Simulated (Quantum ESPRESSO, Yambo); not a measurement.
# Excitons of WO3 (Pm-3m): kernels and approximations, part 3 of 3

Wanted: excitons and ε₂ of WO3 (Pm-3m), with cost.

Quantum ESPRESSO 7.5 and Yambo 5.3.0; PBEsol and many-body steps on it, plane waves. Known limits of the many-body steps: not at the basis limit; no spin-orbit coupling; coarse k mesh; bindings not settled in the k mesh.

So far. Step 10 (Finite momentum (q 3)): The lowest state lies at 1.404 eV.

### 12. One G vector in the direct term

Level of this step: Bethe-Salpeter equation on PBEsol with a scissors shift, plane waves, norm-conserving pseudopotentials (Yambo).

Input file bse10.in:

```
optics
bss
bse
em1s
dipoles
rim_cut
RandQpts= 1000000
RandGvec= 1 RL
Chimod= "HARTREE"
BSKmod= "SEX"
BSEmod= "resonant"
BSSmod= "d"
BSENGexx= 30 Ry
BSENGBlk= 1 RL
% BSEQptR
 1 | 1 |
%
% BSEBands
 11 | 19 |
%
% BEnRange
 0 | 6 | eV
%
% BDmRange
 0.1 | 0.1 | eV
%
BEnSteps= 121
% BLongDir
 1 | 0 | 0 |
%
% BndsRnXs
 1 | 53 |
%
NGsBlkXs= 6 Ry
% LongDrXs
 1 | 1 | 1 |
%
% KfnQP_E
 0.919 | 1.0 | 1.0 |
%
WRbsWF
```

Command:

```bash
$ OMP_NUM_THREADS=1 mpirun -n 4 yambo -F bse10.in -J bse10,bse3_W -C bse10 > bse10.log
```

Output:

```text
 Yambo, version 5.3.0

 [02] CORE Variables Setup
 =========================

  [... cell, symmetries and grids as in the set-up ...]

  [02.05] Energies & Occupations
  ==============================

  [X] === General ===
  [X] Electronic Temperature                        :  0.000000  0.000000 [eV K]
  [X] Bosonic    Temperature                        :  0.000000  0.000000 [eV K]
  [X] Finite Temperature mode                       : no
  [X] El. density                                   :  0.58033E+24 [cm-3]
  [X] Fermi Level                                   :  5.930474 [eV]

  [X] === Gaps and Widths ===
  [X] Conduction Band Min                           :  0.585310 [eV]
  [X] Valence Band Max                              :  0.000000 [eV]
  [X] Filled Bands                                  :  16
  [X] Empty Bands                                   :   17   97
  [X] Direct Gap                                    :  1.637047 [eV]
  [X] Direct Gap localized at k                     :  1
  [X] Indirect Gap                                  :  0.585310 [eV]
  [X] Indirect Gap between kpts                     :  10   1
  [X] Last valence band width                       :  1.084427 [eV]
  [X] 1st conduction band width                     :  4.925426 [eV]

 [03] Transferred momenta grid and indexing
 ==========================================

 IBZ Q-points                                      :  10
 BZ  Q-points                                      :   64

 K/Q-points units:
 rlu = crystal or reduced units; cc = cartesian coordinates; iku = interal k-units

 Q [ 1]         [rlu]:  0.000000  0.000000  0.000000
 Q [ 2]         [rlu]:  0.000000  0.000000  0.250000
 Q [ 3]         [rlu]:  0.000000  0.000000 -0.500000
[...]
[K+QP] Fermi Level                                :  0.000000 [eV]

  [K+QP] === Gaps and Widths ===
  [K+QP] Conduction Band Min                        :  1.504310 [eV]
  [K+QP] Valence Band Max                           :  0.000000 [eV]
  [K+QP] Filled Bands                               :  16
  [K+QP] Empty Bands                                :   17   97
  [K+QP] Direct Gap                                 :  2.556047 [eV]
  [K+QP] Direct Gap localized at k                  :  1
  [K+QP] Indirect Gap                               :  1.504310 [eV]
  [K+QP] Indirect Gap between kpts                  :  10   1
  [K+QP] Last valence band width                    :  1.084427 [eV]
  [K+QP] 1st conduction band width                  :  4.925426 [eV]

  [coarse-grid] Minimum Bare Gap        [ev]:  0.585310
  [coarse-grid] Minimum Gap Correction  [ev]:  0.919000

  Eqp @ K [ 1]
  -74.78727 -38.98028 -38.98028 -38.98028 -18.31790 -17.50351 -17.50351  -3.12149
  -3.121487 -3.121487 -1.176280 -1.176280 -1.176280 -1.051737 -1.051737 -1.051737
    1.50431   1.50431   1.50431   6.53998   6.53998   7.69697  15.18937  15.21266
[...]
Eqp @ K [ 2]
[...]
Eqp @ K [ 3]
[...]
Eqp @ K [ 8]
[...]
Eqp @ K [ 9]
[...]
6.42974   6.42974   6.42974  10.05666  13.47020  13.47020  14.65843  14.65843
   14.65843  15.95170  15.95171  15.95171  18.19997  21.75130  21.75130  21.75130

 [06] Dipoles
 ============

  [06.01] Setup: observables and procedures
  =========================================

  [WARNING] [r,Vnl^pseudo] included in position and velocity dipoles.

  [WARNING] In case H contains other non local terms, these are neglected

 [07] Static Dielectric Matrix
 =============================

    [08.01.05.02] Main kernel loop
    ==============================

    [08.01.05.03] Wave-Function Phases
    ==================================

    [BSE] WF phases found       :  35.94907 [o/o]

   [08.01.06] BSE solver(s) @q1
   ============================

   [08.01.07] Diago Solver @q1
   ===========================

 [11] Game Over & Game summary
```

The run ended normally, though the input holds a fault or crude settings.

The fault put into this input: one G vector in the direct term.

### 13. The runs together

| run | mesh | transitions | broadening (eV) | direct gap (eV) | lowest state (eV) | binding (eV) | mesh cell's term (eV) | tallest peak (eV) | height |
| --- | --- | --- | --- | --- | --- | --- | --- | --- | --- |
| excitons | 4×4×4 | 1728 | 0.1 | 2.556 | 2.272 | 0.284 | 0.171 | 2.30 | 87.4 |
| levels from G0W0 | 4×4×4 | 1152 | 0.1 | 2.556 | 2.279 | 0.277 | 0.171 | 2.30 | 86.8 |
| triplet (no exchange term) | 4×4×4 | 1152 | 0.1 | 2.556 | 2.252 | 0.304 | 0.171 | - | - |
| beyond Tamm-Dancoff | 4×4×4 | 1152 | 0.1 | 2.556 | 2.274 | 0.282 | 0.171 | 2.30 | 84.9 |
| finite momentum (q 2) | 4×4×4 | 1152 | 0.1 | - | 1.945 | - | - | 4.55 | 13.1 |
| finite momentum (q 3) | 4×4×4 | 1152 | 0.1 | - | 1.404 | - | - | - | - |
| RPA with local fields (no direct term) | 4×4×4 | 1728 | 0.1 | 2.556 | - | - | - | 2.65 | 79.9 |

### 14. Summary of results

| Property | Result |
| --- | --- |
| excitons | lowest state 2.272 eV (not settled in the k mesh) |
| levels from G0W0 | lowest state 2.279 eV (not settled in the k mesh) |
| triplet (no exchange term) | lowest state 2.252 eV (not settled in the k mesh) |
| beyond Tamm-Dancoff | lowest state 2.274 eV (not settled in the k mesh) |
| finite momentum (q 2) | lowest state 1.945 eV (not settled in the k mesh) |
| finite momentum (q 3) | lowest state 1.404 eV (not settled in the k mesh) |
| RPA with local fields (no direct term) | tallest peak 2.6 eV |

On the 4×4×4 mesh the lowest exciton lies at 2.272 eV, 0.284 eV below the direct gap; one cell of the mesh carries a screened Coulomb term of 0.17 eV, so this binding is not shown settled. That state is dark or weak; the first strong one lies at 2.297 eV. Bindings below are those of the lowest state. Levels from G0W0, against «excitons (4×4×4)»: the lowest state moves by +0.007 eV (keys changed: BSEBands, BEnSteps, BEnRange, KfnQP_E and the band window). Triplet (no exchange term), against «excitons (4×4×4)»: the lowest state moves by −0.020 eV (keys changed: BSEBands, BSENGexx, BEnSteps, BEnRange and the band window). Triplets are dark. Beyond Tamm-Dancoff, against «excitons (4×4×4)»: the lowest state stays within 0.01 eV (keys changed: BSEBands, BSEmod, BEnSteps, BEnRange and the band window). Finite momentum (q 2), against «excitons (4×4×4)»: the lowest state moves by −0.328 eV (keys changed: BSEBands, BSEQptR, BEnSteps, BEnRange and the band window). Finite momentum (q 3), against «excitons (4×4×4)»: the lowest state moves by −0.869 eV (keys changed: BSEBands, BSEQptR, BEnSteps, BEnRange and the band window). RPA with local fields (no direct term), against «excitons (4×4×4)»: the tallest peak goes from 2.30 eV to 2.65 eV (keys changed: BSKmod, BSSmod and BSHayTrs). A rigid shift treats all transitions alike. In the G0W0 table the openings from the upper filled bands to the empty bands at the same k run from +0.92 to +1.47 eV (median +1.13), where the shift is +0.92 eV, so peaks stand off by such differences. Lines within a few meV of each other can be one level split by numerical noise, or distinct levels. Screening is static and electronic alone, and only transitions inside the band window count. The 4×4×4 mesh is coarse for this cell, which bears on the long-range parts of exchange and screening. The many-body steps are scalar-relativistic: spin-orbit coupling is not in them.

[Paths, hosts, dates, memory and timing lines, banners, echoed tables and standing remarks are left out of the program output.]

[Logs are printed without paths, hosts, clocks, repeated set-up lines and the standing remarks that a program may print on its own settings, such as how far it seeks lower states.]

[Runs of the session that timed out or met a known fault of the program may be left out.]

[Hosts, paths, dates, database ids (printed as entryN), source tags and the programs' standing remarks are cut or masked in the printed files.]
